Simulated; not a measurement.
# Bands, cutoff and cost in G0W0 for GaN (P6_3mc), part 2 of 2

Aim: see how the G0W0 gap of GaN (P6_3mc) on PBE moves with empty bands and screening cutoff, and what each rung costs.

G0W0 on PBE, plane waves, PAW. Known limits of the many-body steps: not at the basis limit; no spin-orbit coupling; coarse k mesh.

So far. Step 4 (293 empty bands, screening to 200 eV): Against the run with 6×6×4 mesh, 136 empty bands, screening to 120 eV, the gap moves by +0.04 eV. Step 5 (Changing the k mesh: 6×6×2 mesh, 136 empty bands …): Against the run with 6×6×4 mesh, 136 empty bands, screening to 120 eV, the gap moves by −0.04 eV.

The database entry behind the starting cell has ideal inner coordinates that were not refined, so it need not match the best structure at ambient conditions.

## Step 6: Changing the frequency model: 6×6×4 mesh, 136 empty bands, screening to 120 eV, plasmon pole

A plasmon pole stands in for the full frequency dependence of the screening; this run shows what that costs in accuracy.

The input, input.yaml:

```yaml
crystal:
  lattice:
    - [3.19, 0.0, 0.0]
    - [-1.595, 2.7626210381, 0.0]
    - [0.0, 0.0, 5.189]
  atoms:
    - { symbol: Ga, position: [0.6666666667, 0.3333333333, 0.0] }
    - { symbol: Ga, position: [0.3333333333, 0.6666666667, 0.5] }
    - { symbol: "N", position: [0.6666666667, 0.3333333333, 0.375] }
    - { symbol: "N", position: [0.3333333333, 0.6666666667, 0.875] }
kpoints:
  mp_grid: { grid: [6, 6, 4] }
hamiltonian:
  xc: pbe
  pseudopotentials: { kind: paw, paw: { folder: "./paw" } }
scf:
  occupations: { method: fixed }
gw:
  n_empty_bands: 136
  ecut_chi: 120
  qp_bands: [v2, c2]
  qp_kpoints: band_edges
  screening: { model: godby_needs }
```

Launch:

```sh
$ dft run input.yaml --threads 3 --pin off --max-ram 92160MiB --backend cuda --events-out ev --progress --plain --runs-dir out --devices 1 --max-vram 13GiB
```

Numbers of over 12 decimals in the logs are rounded to 6 here.

The program printed:

```text
GPUs: using 1 of 1 available (devices: 1).
[...]
GPU FFT provider: cuFFT
GPU libraries: cuBLAS 13.8.2, cuFFT 12.4.0, cuSOLVER 12.3.4
Crystal: 4 atoms, lattice volume = 45.729 Å³
Basis set: ecut = 420 eV, 917 PW (Γ)
Bands: 22, of which v1, the nominal top of the filled ones, is band 18 counted from 1 (17 counted from 0)
Symmetry: 12 space group operations
[...]
k-points: 21 of 144 (time reversal used)
[...]
1    20     14.0264   -10.1639    -4.3900   -15.3102  0.8281    14.7850    14.7826  root
[...]
20    17      8.1880   -22.2764     3.3912   -18.2403  0.7938     7.5410     7.5431  root
    20    18      8.1880   -22.2764     3.3912   -18.2403  0.7938     7.5410     7.5431  root
    20    19     16.0948    -9.5392    -4.7083   -14.9797  0.8308    16.8296    16.8270  root
    20    20     16.0948    -9.5392    -4.7083   -14.9797  0.8308    16.8296    16.8270  root
[key lines of the parts left out:]
SCF converged after 9 iterations
Free energy (F): -8335.821065 eV
Fermi energy:    9.680356 eV
```

The job ended after 39 s (1 × NVIDIA H100 80GB HBM3 (shared by 6 runs) with 3 threads of AMD EPYC 7R13 (Zen 3), shared host; peak memory 1.3 GiB).

This step gave:

* bands summed: 154
* plasmon-pole fit frequency: 32.95 eV
* RPA ε∞ on this mesh (eigenvalues): 5.991, 6.035, 6.035
* plane waves in the screening matrix: 135
* G0W0 gap on the mesh: 3.007 eV
* k of the valence top: 0, 0, 0
* k of the conduction bottom: 0, 0, 0
* starting gap on the mesh: 1.890 eV
* least direct G0W0 gap on the computed points: 3.007 eV

Against the run with 6×6×4 mesh, 136 empty bands, screening to 120 eV, the gap moves by −0.005 eV.

## Step 7: Changing the files: 6×6×4 mesh, 136 empty bands, screening to 120 eV, hard PAW files

Other atomic data (hard PAW) test the pseudisation: the cutoff goes from 420 to 1020 eV and the valence electrons from 36 to 52, which opens shells that were frozen.

Changes to input.yaml since step 6:

```diff
@@ -14,3 +14,3 @@
   xc: pbe
-  pseudopotentials: { kind: paw, paw: { folder: "./paw" } }
+  pseudopotentials: { kind: paw, source: dft }
 scf:
@@ -22,2 +22,2 @@
   qp_kpoints: band_edges
-  screening: { model: godby_needs }
+  screening: { model: contour_deformation }
```

The program printed:

```text
GPUs: using 1 of 1 available (devices: 1).
[...]
GPU FFT provider: cuFFT
GPU libraries: cuBLAS 13.8.2, cuFFT 12.4.0, cuSOLVER 12.3.4
Crystal: 4 atoms, lattice volume = 45.729 Å³
Basis set: ecut = 1020 eV, 3393 PW (Γ)
Bands: 32, of which v1, the nominal top of the filled ones, is band 26 counted from 1 (25 counted from 0)
Symmetry: 12 space group operations
[...]
k-points: 21 of 144 (time reversal used)
[...]
1    28     15.4488   -10.1422    -4.4160   -15.2903  0.8079    16.1882    16.1810  root
[...]
20    25      9.6013   -22.2823     3.3920   -18.2472  0.7657     8.9515     8.9581  root
    20    26      9.6013   -22.2823     3.3920   -18.2472  0.7657     8.9515     8.9581  root
    20    27     17.5129    -9.5197    -4.7333   -14.9588  0.8055    18.2263    18.2186  root
    20    28     17.5129    -9.5197    -4.7333   -14.9588  0.8055    18.2263    18.2186  root
[key lines of the parts left out:]
SCF converged after 8 iterations
Free energy (F): -17597.781735 eV
Fermi energy:    11.092380 eV
```

It took 32 s on 1 × NVIDIA H100 80GB HBM3 (shared by 6 runs) with 3 threads; peak memory 1.4 GiB; 40 s of CPU time.

Numbers from this step:

```
bands summed                                 : 162
RPA ε∞ on this mesh (eigenvalues)            : 5.977, 6.019, 6.019
plane waves in the screening matrix          : 135
G0W0 gap on the mesh                         : 3.018 eV
k of the valence top                         : 0, 0, 0
k of the conduction bottom                   : 0, 0, 0
starting gap on the mesh                     : 1.905 eV
least direct G0W0 gap on the computed points : 3.018 eV
```

Against the run with 6×6×4 mesh, 136 empty bands, screening to 120 eV, the gap moves by +0.007 eV.

## Step 8: Side by side

Times are wall times on 1 × NVIDIA H100 80GB HBM3 (shared by 6 runs) with 3 threads of AMD EPYC 7R13 (Zen 3), shared host, good to a factor of about two.

| mesh | files | frequency | bands summed | cutoff (eV) | start (eV) | G0W0 (eV) | time | host memory (GiB) |
| --- | --- | --- | --- | --- | --- | --- | --- | --- |
| 6×6×4 | default PAW | contour deformation | 66 | 60 | 1.890 | 2.866 | 16 s | 0.99 |
| 6×6×4 | default PAW | contour deformation | 154 | 120 | 1.890 | 3.012 | 19 s | 1.2 |
| 6×6×4 | default PAW | contour deformation | 311 | 200 | 1.890 | 3.048 | 37 s | 1.5 |
| 6×6×2 | default PAW | contour deformation | 154 | 120 | 1.891 | 2.976 | 17 s | 1.1 |
| 6×6×4 | default PAW | plasmon pole | 154 | 120 | 1.890 | 3.007 | 39 s | 1.3 |
| 6×6×4 | hard PAW | contour deformation | 162 | 120 | 1.905 | 3.018 | 32 s | 1.4 |

How the two edges are built up, in eV (the quasiparticle level is the starting level plus Σx plus Σc less Vxc):

```csv
run,edge,start,Σx,Σc,Vxc,Z,QP
66 bands,valence top,9.68,-23.86,3.51,-20.23,0.78,9.56
66 bands,conduction bottom,11.57,-11.54,-3.37,-15.77,0.81,12.43
154 bands,valence top,9.68,-23.86,3.11,-20.23,0.77,9.17
154 bands,conduction bottom,11.57,-11.54,-3.62,-15.77,0.81,12.18
311 bands,valence top,9.68,-23.86,2.87,-20.23,0.77,8.92
311 bands,conduction bottom,11.57,-11.54,-3.83,-15.77,0.80,11.97
```

## Step 9: Results

```json
{
 "66 bands, 60 eV": "2.866 eV",
 "154 bands, 120 eV": "3.012 eV",
 "311 bands, 200 eV": "3.048 eV",
 "estimated limit in bands and cutoff": "3.08 eV",
 "mesh and start": "6×6×4, PBE"
}
```

In words: A line in one over the bands through the two highest rungs gives 3.08 eV, +0.04 eV from the top rung; the pair below gives 3.12 eV, so the series converges faster than that law. The rungs stand 0.22 eV (66 bands), 0.07 eV (154 bands) and 0.04 eV (311 bands) from it. From 66 to 311 bands the gap moves by +0.18 eV while the time grows 2.4-fold. Σc changes by −0.64 eV at the valence top and −0.46 eV at the conduction bottom, so the levels themselves move more than the gap between them. On the 6×6×2 mesh in place of 6×6×4 the gap differs by −0.04 eV, of which +0.001 eV is already in the start. The plasmon-pole model gives −0.005 eV against contour deformation, 0 % of the correction, and saved no time in this program. Hard PAW files move the gap by +0.01 eV at equal bands and cutoff, +0.01 eV of it in the start. The cheapest rung within 0.1 eV of this estimate is that with 154 bands (19 s). The many-body steps are scalar-relativistic: spin-orbit coupling is not in them.

[Paths, hosts, dates, memory and timing lines, banners, echoed tables and standing remarks are left out of the program output.]

[Logs are printed without paths, hosts, clocks, repeated set-up lines and the standing remarks that a program may print on its own settings, such as how far it seeks lower states.]

[Runs of the session that timed out or met a known fault of the program may be left out.]

[Cells called generated may have been cut or substituted from an entry of the Crystallography Open Database or the Materials Project.]

[Hosts, paths, dates, database ids (printed as entryN), source tags and the programs' standing remarks are cut or masked in the printed files.]
